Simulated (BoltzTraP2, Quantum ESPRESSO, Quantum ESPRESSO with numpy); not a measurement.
**What limits the mobility in AlN**

Aim: how strongly do carriers in AlN couple to the lattice, and what mobility can be expected?

Method: DFT LDA, scalar-relativistic, plane waves, PseudoDojo norm-conserving pseudopotentials, in Quantum ESPRESSO 7.5.

The database entry behind the starting cell differs from later determinations by our own check (inner coordinate u about 0.002 short), so it need not match the best structure at ambient conditions.

## Step 1: Set-up

The structure is hexagonal, space group P6_3mc (No. 186). The conventional cell has a = 3.113 Å, b = 3.113 Å, c = 4.981 Å, α = 90.00°, β = 90.00°, γ = 120.00°. Nearest to Al lie 4 N at 1.89 Å. N has 4 Al at 1.89 Å nearest. Farther neighbours and most contacts between anions are not listed.

## Step 2: Ground state

The self-consistent density of the unstrained cell, on which its band runs build.

Input file scf.in:

```
&control
   calculation = 'scf'
   prefix = 'x'
   outdir = './tmp'
   pseudo_dir = './pseudo'
   tprnfor = .true.
   tstress = .true.
/
&system
   ibrav = 0
   nat = 4
   ntyp = 2
   ecutwfc = 84.0
   occupations = 'fixed'
   nbnd = 10
/
&electrons
   conv_thr = 1.0d-12
   mixing_beta = 0.7
   electron_maxstep = 100
/
ATOMIC_SPECIES
 Al     26.9815  Al.upf
 N      14.0070  N.upf
CELL_PARAMETERS angstrom
     3.113000000    0.000000000    0.000000000
    -1.556500000    2.695937000    0.000000000
     0.000000000    0.000000000    4.981000000
ATOMIC_POSITIONS crystal
 Al     0.333333000   0.666667000   0.000000000
 Al     0.666667000   0.333333000   0.500000000
 N      0.333333000   0.666667000   0.380000000
 N      0.666667000   0.333333000   0.880000000
K_POINTS automatic
 9 9 6 0 0 0
```

Command:

```
OMP_NUM_THREADS=1 mpirun -n 8 pw.x -nk 8 -in scf.in > scf.out
```

What it wrote:

```text
Program PWSCF v.7.5

     This program is part of the open-source Quantum ESPRESSO suite
     for quantum simulation of materials; please cite
         "P. Giannozzi et al., J. Phys.:Condens. Matter 21 395502 (2009);
         "P. Giannozzi et al., J. Phys.:Condens. Matter 29 465901 (2017);
         "P. Giannozzi et al., J. Chem. Phys. 152 154105 (2020);
     in publications or presentations arising from this work. More details at

     Message from routine setup:
[...]
Total force =     0.008883     Total SCF correction =     0.000000

     Computing stress (Cartesian axis) and pressure

          total   stress  (Ry/bohr**3)                   (kbar)     P=      -58.47
  -0.00043779  -0.00000000   0.00000000          -64.40       -0.00        0.00
  -0.00000000  -0.00043779   0.00000000           -0.00      -64.40        0.00
   0.00000000   0.00000000  -0.00031693            0.00        0.00      -46.62

     Writing all to output data dir ./tmp/x.save/ :
     XML data file, charge density, pseudopotentials, collected wavefunctions

   JOB DONE.
[key lines of the parts left out:]
!    total energy              =     -51.37334574 Ry
convergence has been achieved in  17 iterations
```

The job ended after 11 s (8 MPI ranks of AMD EPYC 7R43, shared host; peak memory 0.08 GiB).

This step gave:

* free energy: -698.9700 eV
* energy per atom: -174.7425 eV
* volume per atom: 10.45 Å³
* pressure: -5.847 GPa
* gap on the ground-state mesh: 4.256 eV

At this level the gap is 4.26 eV on the k-mesh of the self-consistent run, which can miss the band edges.

## Step 3: Effective masses

Central differences along 13 directions give the curvature at each extremum. Two step lengths are used, which the caption names.

Input file bands.in:

```
&control
  verbosity = 'high'
   calculation = 'bands'
   prefix = 'x'
   outdir = './tmp'
   pseudo_dir = './pseudo'
/
&system
  nbnd = 18
   ibrav = 0
   nat = 4
   ntyp = 2
   ecutwfc = 84.0
   occupations = 'fixed'
/
&electrons
  diago_full_acc = .true.
  diago_thr_init = 1.0d-9
   conv_thr = 1.0d-12
   mixing_beta = 0.7
   electron_maxstep = 100
/
ATOMIC_SPECIES
 Al     26.9815  Al.upf
 N      14.0070  N.upf
CELL_PARAMETERS angstrom
     3.113000000    0.000000000    0.000000000
    -1.556500000    2.695937000    0.000000000
     0.000000000    0.000000000    4.981000000
ATOMIC_POSITIONS crystal
 Al     0.333333000   0.666667000   0.000000000
 Al     0.666667000   0.333333000   0.500000000
 N      0.333333000   0.666667000   0.380000000
 N      0.666667000   0.333333000   0.880000000
K_POINTS crystal
 212
   0.000000000  0.000000000  0.000000000 1
   0.003963595 -0.001981797  0.000000000 1
   0.000000000  0.003432574  0.000000000 1
   0.000000000  0.000000000  0.006342006 1
   0.002802685  0.001025854  0.000000000 1
   0.002802685 -0.003828538  0.000000000 1
   0.002802685 -0.001401342  0.004484476 1
   0.002802685 -0.001401342 -0.004484476 1
      [... 204 more points cut here ...]
```

Command:

```
OMP_NUM_THREADS=1 mpirun -n 8 pw.x -nk 8 -in bands.in > bands.out
```

What it wrote:

```text
[banner, memory and clock lines left out]
Program PWSCF v.7.5

     Atomic positions and unit cell read from directory:
     ./tmp/x.save/

     Message from routine setup:
     using ibrav=0 with symmetry is DISCOURAGED, use correct ibrav instead

     G-vector sticks info

     bravais-lattice index     =            0
     lattice parameter (alat)  =       5.8827  a.u.
     unit-cell volume          =     282.0993 (a.u.)^3
     number of atoms/cell      =            4
     number of atomic types    =            2
     number of electrons       =        16.00
[...]
-8.1945  -5.9713   0.7697   5.9555   5.9560   6.6139   6.6146   6.7929
[...]
21.1693  21.1773

          k = 0.0000 0.0040 0.0000 (  3693 PWs)   bands (ev):

[...]
21.1693  21.1773

          k = 0.0000 0.0000 0.0040 (  3681 PWs)   bands (ev):

[...]
21.1789  21.1789

     [... levels at further points cut ...]
          k = 0.0086-0.0086-0.0086 (  3687 PWs)   bands (ev):

    -8.1924  -5.9721   0.7739   5.9495   5.9544   6.6068   6.6142   6.7881
    11.0598  13.3632  17.2562  17.7781  17.7937  19.7313  19.7587  19.7654
    21.1147  21.1729

     XML data file, pseudopotentials, collected wavefunctions
```

The job ended after 23 s (8 MPI ranks; peak memory 0.08 GiB).

This step gave:

```
gap                             : 4.256 eV
least direct gap at the extrema : 4.256 eV
```

Principal masses from central differences at 0.008 and 0.03 1/Å; none where several bands meet, where no mass tensor could be fitted or where the gap at the point is too small for a parabola; 0.04 and 0.08 1/Å away from Γ, where the plane-wave count jumps with k. Band extrema:

```csv
band,point,k1,k2,k3,valleys in the zone,degeneracy,E - E_VBM (eV),direct gap there (eV),m1 (m_e),m2 (m_e),m3 (m_e),DOS mass of one valley (m_e),conductivity mass (m_e),non-parabolicity (1/eV)
conduction,Γ,0,0,0,1,1,4.256,4.256,0.304,0.311,0.311,0.309,0.309,-
conduction,"(0,-0.5,0.34)",0,-0.5,0.3356,6,1,4.89,5.967,0.406,0.443,0.831,0.531,0.507,-
conduction,K,0.3333,0.3333,0,2,1,4.946,7.344,0.394,0.644,0.644,0.546,0.531,-
valence,Γ,0,0,0,1,1,0,4.256,0.254,5.26,5.26,1.92,0.694,-
```

The refined gap is 4.256 eV, within a few meV of the value on the ground-state mesh.

## Step 4: Zone-centre phonons and dielectric response

The response to fields and displacements at Γ gives ε∞, the Born charges and the optical modes.

Input file ph.in:

```
phonons
&inputph
   prefix = 'x'
   outdir = './tmp'
   fildyn = 'g.dyn'
   tr2_ph = 1.0d-16
   epsil = .true.
/
0.000000000 0.000000000 0.000000000
```

scf.in is that of step 2.

Command:

```
OMP_NUM_THREADS=1 mpirun -n 8 ph.x -nk 8 -in ph.in > ph.out
```

What it wrote:

```text
[banner, memory and clock lines left out]
Program PHONON v.7.5

     ./tmp/x.save/

     IMPORTANT: XC functional enforced from input :
     Exchange-correlation= PW
                           (   1   4   0   0   0   0   0)
     Any further DFT definition will be discarded
     Please, verify this is what you really want

     G-vector sticks info

     Reading collected, re-writing distributed wavefunctions in ./tmp/

     Number and degeneracy of irreps per q-point
       N         xq(1)         xq(2)         xq(3)   N irreps
[...]
**************************************************************************

     Mode symmetry, C_6v (6mm)  point group:

     freq (   1-   2) =         -3.2  [cm-1]   --> E_1             I+R
     freq (   3-   3) =          0.9  [cm-1]   --> A_1             I+R
     freq (   4-   5) =        240.2  [cm-1]   --> E_2             R
     freq (   6-   6) =        546.4  [cm-1]   --> B_1
     freq (   7-   7) =        615.8  [cm-1]   --> A_1             I+R
     freq (   8-   9) =        634.4  [cm-1]   --> E_2             R
     freq (  10-  11) =        647.5  [cm-1]   --> E_1             I+R
     freq (  12-  12) =        721.2  [cm-1]   --> B_1
```

Run time: 2 min. Hardware: 8 MPI ranks; peak memory 0.3 GiB; 16 min of CPU time.

ε∞:

```
4.41 0.00 0.00
0.00 4.41 0.00
0.00 0.00 4.60
```

Born charge (rows field, columns displacement), before the sum rule (e), principal values of the symmetric part by kind of site:

```csv
atom,atoms with these values,low,middle,high,mean
Al1,2,2.51,2.51,2.67,2.57
N3,2,-2.67,-2.51,-2.51,-2.57
```

In full for Al1:

```
2.51 0.00 0.00
0.00 2.51 0.00
0.00 0.00 2.67
```

Normalised displacements of the dynamical-matrix file; no sum rule. The modes at Γ (shares of kinetic energy by element, %):

| mode | frequency (cm⁻¹) | symmetry | Al % | N % |
| --- | --- | --- | --- | --- |
| 1 | -3.2 | E_1 I+R | 66 | 34 |
| 2 | -3.2 | E_1 I+R | 66 | 34 |
| 3 | 0.9 | A_1 I+R | 66 | 34 |
| 4 | 240.2 | E_2 R | 71 | 29 |
| 5 | 240.2 | E_2 R | 71 | 29 |
| 6 | 546.4 | B_1 | 100 | 0 |
| 7 | 615.8 | A_1 I+R | 34 | 66 |
| 8 | 634.4 | E_2 R | 29 | 71 |
| 9 | 634.4 | E_2 R | 29 | 71 |
| 10 | 647.5 | E_1 I+R | 34 | 66 |
| 11 | 647.5 | E_1 I+R | 34 | 66 |
| 12 | 721.2 | B_1 | 0 | 100 |

Displacements in mode 4 (240.2 cm⁻¹), the largest set to 1:
```
Al1  1.00  0.00  0.00
Al2 -1.00  0.00  0.00
N3  -0.88  0.00  0.00
N4   0.88  0.00  0.00
```

Displacements in mode 8 (634.4 cm⁻¹), the largest set to 1:
```
Al1 -0.46  0.00  0.00
Al2  0.46  0.00  0.00
N3  -1.00  0.00  0.00
N4   1.00  0.00  0.00
```

The principal values of the ε∞ are 4.41, 4.41 and 4.60. Mean Born charge (rows field, columns displacement), before the sum rule: Al1 2.57, N3 -2.57 e.

## Step 5: Modes, infrared intensities and the static constant

The dynamical matrix is diagonalised with the sum rule, and the modes' dipoles give the ionic part of the static constant.

Input file dynmat.in:

```
&input
   fildyn = 'g.dyn'
   asr = 'simple'
   fileig = 'dynmat.eig'
   lperm = .true.
/
```

Command:

```
dynmat.x -in dynmat.in > dynmat.out
```

What it wrote:

```text
[banner, memory and clock lines left out]
Program DYNMAT v.7.5

     Reading Dynamical Matrix from file g.dyn
     ...Force constants read
     ...epsilon and Z* read
     A direction for q was not specified:TO-LO splitting will be absent

     Polarizability (A^3 units)
     multiply by 0.463551 for Clausius-Mossotti correction
        11.339213    0.000000   -0.000000
         0.000000   11.339214   -0.000000
         0.000000    0.000000   11.968776

     IR activities are in (D/A)^2/amu units

# mode   [cm-1]    [THz]      IR
    1     -0.00   -0.0000    0.0000
[...]
freq (    8) =      19.018214 [THz] =     634.379319 [cm-1]
[...]
freq (    9) =      19.018214 [THz] =     634.379342 [cm-1]
[...]
freq (   10) =      19.411233 [THz] =     647.489040 [cm-1]
[...]
freq (   11) =      19.411234 [THz] =     647.489062 [cm-1]
[...]
freq (   12) =      21.620049 [THz] =     721.167199 [cm-1]
[...]
(  0.000000   0.000000     0.000000   0.000000    -0.707046   0.000000   )
 (  0.000000   0.000000     0.000000   0.000000     0.707046   0.000000   )
 **************************************************************************
```

The job ended after 0.76 s (1 thread; peak memory 0.3 GiB).

Unit eigenvectors of the mass-weighted matrix after the sum rule; no LO-TO term. The modes at Γ (shares of kinetic energy by element, %):

| mode | frequency (cm⁻¹) | symmetry | Al % | N % |
| --- | --- | --- | --- | --- |
| 1 | 0.0 | E_1 I+R | 66 | 34 |
| 2 | 0.0 | E_1 I+R | 66 | 34 |
| 3 | 0.0 | A_1 I+R | 66 | 34 |
| 4 | 240.3 | E_2 R | 71 | 29 |
| 5 | 240.3 | E_2 R | 71 | 29 |
| 6 | 546.4 | B_1 | 100 | 0 |
| 7 | 615.8 | A_1 I+R | 34 | 66 |
| 8 | 634.4 | E_2 R | 29 | 71 |
| 9 | 634.4 | E_2 R | 29 | 71 |
| 10 | 647.5 | E_1 I+R | 34 | 66 |
| 11 | 647.5 | E_1 I+R | 34 | 66 |
| 12 | 721.2 | B_1 | 0 | 100 |

Each mode apart, no LO-TO term. Infrared lines, with heights relative to the strongest:

```
position (cm⁻¹)  lines merged    label  IR intensity, relative
            240             2    E_2 R                     0.0
            546             1      B_1                     0.0
            616             1  A_1 I+R                      56
            634             2    E_2 R                     0.0
            647             2  E_1 I+R                     100
            721             1      B_1                     0.0
```

ε₀ (ions relaxed, fixed cell):

```
8.26 0.00 0.00
0.00 8.26 0.00
0.00 0.00 9.39
```

The highest mode in this list at Γ, 721.2 cm⁻¹, is mostly motion of N (100 % of the kinetic energy). The strongest infrared line lies at 647 cm⁻¹ (E_1 I+R), followed by 616 (A_1 I+R).

## Step 6: Zone-centre modes with the field of longitudinal waves

Input file dynmat.in:

```
&input
   fildyn = 'g.dyn'
   asr = 'simple'
   fileig = 'dynmat.eig'
   q(1) = 1.0
   q(2) = 0.0
   q(3) = 0.0
/
```

Command:

```
dynmat.x -in dynmat.in > dynmat.out
```

What it wrote:

```text
[banner, memory and clock lines left out]
Program DYNMAT v.7.5

     Reading Dynamical Matrix from file g.dyn
     ...Force constants read
     ...epsilon and Z* read

     Polarizability (A^3 units)
     multiply by 0.463551 for Clausius-Mossotti correction
        11.339213    0.000000   -0.000000
         0.000000   11.339214   -0.000000
         0.000000    0.000000   11.968776

     IR activities are in (D/A)^2/amu units

# mode   [cm-1]    [THz]      IR
    1     -0.00   -0.0000    0.0000
    2      0.00    0.0000    0.0000
    3      0.00    0.0000    0.0000
[...]
freq (    8) =      19.018214 [THz] =     634.379319 [cm-1]
[...]
freq (    9) =      19.018214 [THz] =     634.379342 [cm-1]
[...]
freq (   10) =      19.411234 [THz] =     647.489062 [cm-1]
[...]
freq (   11) =      21.620049 [THz] =     721.167199 [cm-1]
[...]
freq (   12) =      26.569888 [THz] =     886.276067 [cm-1]
[...]
(  0.627579   0.000000    -0.000000   0.000000     0.000000   0.000000   )
 (  0.627579   0.000000    -0.000000   0.000000    -0.000000   0.000000   )
 **************************************************************************
```

Wall time 0.78 s (1 thread); peak memory 0.3 GiB.

## Step 7: Zone-centre modes with the field of longitudinal waves

Input file dynmat.in:

```
&input
   fildyn = 'g.dyn'
   asr = 'simple'
   fileig = 'dynmat.eig'
   q(1) = 0.0
   q(2) = 0.0
   q(3) = 1.0
/
```

Command:

```
dynmat.x -in dynmat.in > dynmat.out
```

What it wrote:

```text
[banner, memory and clock lines left out]
Program DYNMAT v.7.5

     Reading Dynamical Matrix from file g.dyn
     ...Force constants read
     ...epsilon and Z* read

     Polarizability (A^3 units)
     multiply by 0.463551 for Clausius-Mossotti correction
        11.339213    0.000000   -0.000000
         0.000000   11.339214   -0.000000
         0.000000    0.000000   11.968776

     IR activities are in (D/A)^2/amu units

# mode   [cm-1]    [THz]      IR
    1     -0.00   -0.0000    0.0000
    2     -0.00   -0.0000    0.0000
    3      0.00    0.0000    0.0000
[...]
freq (    8) =      19.018214 [THz] =     634.379342 [cm-1]
[...]
freq (    9) =      19.411233 [THz] =     647.489040 [cm-1]
[...]
freq (   10) =      19.411234 [THz] =     647.489062 [cm-1]
[...]
freq (   11) =      21.620049 [THz] =     721.167199 [cm-1]
[...]
freq (   12) =      26.377527 [THz] =     879.859591 [cm-1]
[...]
(  0.000000   0.000000    -0.000000   0.000000     0.627579   0.000000   )
 ( -0.000000   0.000000     0.000000   0.000000     0.627579   0.000000   )
 **************************************************************************
```

It took 0.78 s on 1 thread; peak memory 0.3 GiB.

## Step 8: Polaron and mobility models

The masses and dielectric data now enter closed formulas: Feynman's polaron for polar coupling.

This step: DFT LDA, scalar-relativistic, plane waves, PseudoDojo norm-conserving pseudopotentials (Quantum ESPRESSO with numpy post-processing).

Numbers from this step:

* electron hydrogenic level: 56.4 meV, effective-mass donor or acceptor, conductivity mass and static constant
* electron bohr radius: 14.8 Å
* Fröhlich estimate of the gap shift: -255.1 meV, zero-point, weak-coupling estimate

Isotropic Froehlich model, one effective LO mode; binding, v, w, mass and radius near 0 K, while the mobility takes v and w at 300 K. Polarons, by row:

| carrier | Froehlich alpha | alpha hw (meV) | Feynman binding energy (meV) | v | w | model mass v²/w² (band masses) | radius (Å) | Hellwarth mobility at 300 K (cm²/Vs) |
| --- | --- | --- | --- | --- | --- | --- | --- | --- |
| electron | 0.668 | 73.1 | 74.1 | 3.02 | 2.86 | 1.11 | 33.1 | 466 |
| hole | 1.66 | 182 | 187 | 3.15 | 2.72 | 1.34 | 8.28 | 66.5 |

Polar modes alone. Electron mobility, Hellwarth polaron against temperature:

```csv
temperature (K),"electron mobility, Hellwarth polaron (cm²/Vs)"
100,8.3e5
150,17500
200,2740
300,466
400,201
500,124
700,71.7
```

Polar modes alone. Table of hole mobility, Hellwarth polaron by temperature:

| temperature (K) | hole mobility, Hellwarth polaron (cm²/Vs) |
| --- | --- |
| 100 | 1.2e5 |
| 150 | 2530 |
| 200 | 393 |
| 300 | 66.5 |
| 400 | 28.7 |
| 500 | 17.6 |
| 700 | 10.3 |

Formulas: α = (e²/4πε₀ħ)(1/ε∞ − 1/ε₀)√(m/2ħω) with the density-of-states mass of one valley; Feynman's variational v and w at temperature (Ōsaka), with Hellwarth's mobility on the conductivity mass; acoustic rate ∝ D² kT g(E)/C; Brooks–Herring impurities; elastic rates added at each energy, and the polar term solved with its in-scattering on Rode's ladder of energies E ± ħω; hydrogenic level 13.6 eV · m/ε₀² on the conductivity mass.

The models took:

| Quantity | Value |
| --- | --- |
| masses from | DFT LDA, scalar-relativistic, plane waves, PseudoDojo norm-conserving pseudopotentials  |
| coupling from | DFT LDA, scalar-relativistic, plane waves, PseudoDojo norm-conserving pseudopotentials  |
| ε∞ | 4.472  |
| ε static | 8.636  |
| LO energy | 109.5 meV, effective (Hellwarth-Biaggio B) |
| electron DOS mass | 0.309 m_e, one valley and band |
| electron conductivity mass | 0.309 m_e |
| electron valleys or bands | 1  |
| hole DOS mass | 1.92 m_e, one valley and band |
| hole conductivity mass | 0.694 m_e |
| hole valleys or bands | 1  |

## Step 9: Outcome

```json
{"electron polaron": "α = 0.668, binding 74.1 meV, Hellwarth mobility (polar modes) 466 cm²/Vs at 300 K", "hole polaron": "α = 1.66, binding 187 meV, Hellwarth mobility (polar modes) 66.5 cm²/Vs at 300 K", "electron hydrogenic level": "56.4 meV, effective-mass donor or acceptor, conductivity mass and static constant", "electron bohr radius": "14.8 Å", "Fröhlich estimate of the gap shift": "-255.1 meV, zero-point, weak-coupling estimate"}
```

What this shows: The electron couples weakly to the polar modes (α under 1), and a band picture holds. The hole couples with intermediate strength, and forms a large polaron of raised mass. No relaxation-time mobility is given for the electron: no elastic constants were obtained for the acoustic part. No relaxation-time mobility is given for the hole: no elastic constants were obtained for the acoustic part. The continuum model cannot tell whether a carrier traps itself on a few atoms, as holes do in many halides and oxides. The masses differ strongly by direction, which one averaged mobility hides. These are closed-form models on parabolic, isotropic bands, good for trends. They leave out intervalley, optical deformation and piezoelectric scattering, so where polar coupling is weak the mobilities can be several times too high, for holes up to ten times. Semilocal functionals usually give gaps that are too small, and light masses that are too light along with them.

[Launcher and loader lines and one remark on files are left out of these logs.]

[Logs are printed without paths, hosts, clocks, repeated set-up lines and the standing remarks that a program may print on its own settings, such as how far it seeks lower states.]

[Hosts, paths, dates, database ids (printed as entryN), source tags and the programs' standing remarks are cut or masked in the printed files.]
